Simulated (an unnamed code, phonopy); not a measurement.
# MgO (Periclase): B_T against temperature, fitted and tested on a withheld row

The database entry behind the starting cell differs from later determinations by our own check (about 0.1 % long), so it need not match the best structure at ambient conditions.

System: MgO (Periclase), 1 Mg and 1 O in the cell, space group Fm-3m. Cell as run: a = 2.973, b = 2.973, c = 2.973 Å, angles 60.0, 60.0, 60.0°, 2 atoms. From the study “MgO (Periclase, Fm-3m): thermal expansion from first principles”.

Method: DFT r2SCAN, scalar-relativistic, plane waves, PAW (unnamed code).

Phonopy-qha, vinet fit of F(V) at each temperature.

Computed values, one withheld:

| temperature (K) | B_T (GPa) |
| --- | --- |
| 100 | 161.10 |
| 150 | 160.32 |
| 200 | 159.20 |
| 250 | 157.89 |
| 300 | 156.47 |
| 350 | 154.99 |
| 400 | 153.47 |
| 450 | 151.90 |
| 500 | 150.31 |
| 550 | 148.68 |
| 600 | 147.03 |
| 650 | 145.35 |
| 700 | 143.64 |
| 750 | 141.91 |
| 800 | 140.15 |
| 850 | 138.37 |
| 900 | 136.56 |
| 950 | 134.73 |
| 1000 | 132.87 |
| 1050 | 130.98 |
| 1100 | ? |
| 1150 | 127.12 |

Q: Choose a law, fit it, and give the withheld B_T (temperature = 1100 K).

**Law.** Once most modes are excited, both the growth of the volume and the vibrations' own part of the curvature go almost in proportion to T, so B_T is close to a straight line. Only rows from 300 K up are used. In symbols, B_T = c0 + c1 τ, τ = T/100 K, with B_T in GPa.

**Fit.** Least squares on 17 rows: the means are 7.02941 for τ and 143.208 for the value; the sums about the means are Sxx = 106.235 and Sxy = -365.769. So c1 = Sxy/Sxx = -3.443 and c0 = 143.208 − c1 × 7.02941 = 167.41.

| temperature (K) | τ | computed | fit | computed − fit |
| --- | --- | --- | --- | --- |
| 300 | 3 | 156.47 | 157.081 | -0.611 |
| 350 | 3.5 | 154.99 | 155.359 | -0.369 |
| 400 | 4 | 153.47 | 153.638 | -0.168 |
| 450 | 4.5 | 151.90 | 151.916 | -0.016 |
| 500 | 5 | 150.31 | 150.195 | 0.115 |
| 550 | 5.5 | 148.68 | 148.474 | 0.207 |
| 600 | 6 | 147.03 | 146.752 | 0.278 |
| 650 | 6.5 | 145.35 | 145.030 | 0.320 |
| 700 | 7 | 143.64 | 143.309 | 0.331 |
| 750 | 7.5 | 141.91 | 141.588 | 0.322 |
| 800 | 8 | 140.15 | 139.866 | 0.284 |
| 850 | 8.5 | 138.37 | 138.144 | 0.226 |
| 900 | 9 | 136.56 | 136.423 | 0.137 |
| 950 | 9.5 | 134.73 | 134.702 | 0.028 |
| 1000 | 10 | 132.87 | 132.980 | -0.110 |
| 1050 | 10.5 | 130.98 | 131.258 | -0.279 |
| 1150 | 11.5 | 127.12 | 127.815 | -0.695 |

The modulus falls by 3.44 GPa for each 100 K, 2.2 % of its value at 300 K.

**Prediction.** At temperature = 1100 K, τ = 11, so the law predicts 129.537 GPa. The computed value is 129.06 GPa, 0.477 below the prediction (0.4 % of it). The row lies between fitted rows, so this is an interpolation. The miss is 1.5 times the rms residual of the fit, 0.317.

Wall times in the study that this comes from, which may hold more runs than are used here (unnamed code, r2SCAN, MgO, 2 atoms), all on 8 threads of Intel Xeon 6975P-C (Granite Rapids), shared host:

| run | k-mesh | cutoff | q-mesh | wall time |
| --- | --- | --- | --- | --- |
| SCF | 8×8×8 | 500 eV | – | 0.34 s |
| cell relaxation | 10×10×10 | 500 eV | – | 1.2 s |
| cell relaxation | 12×12×12 | 500 eV | – | 1 s |
| DFPT phonons and thermal expansion | 12×12×12 | 580 eV | 4×4×4 | 15 min |

[Hosts, paths, dates, database ids (printed as entryN), source tags and the programs' standing remarks are cut or masked in the printed files.]

[A step with changed settings may run another functional than the one named; its input shows which.]

[Pressures of single members of a volume series are the stress at the run's cutoff; with an incomplete basis they can lie off −dE/dV of the same runs, and they are not shown converged.]
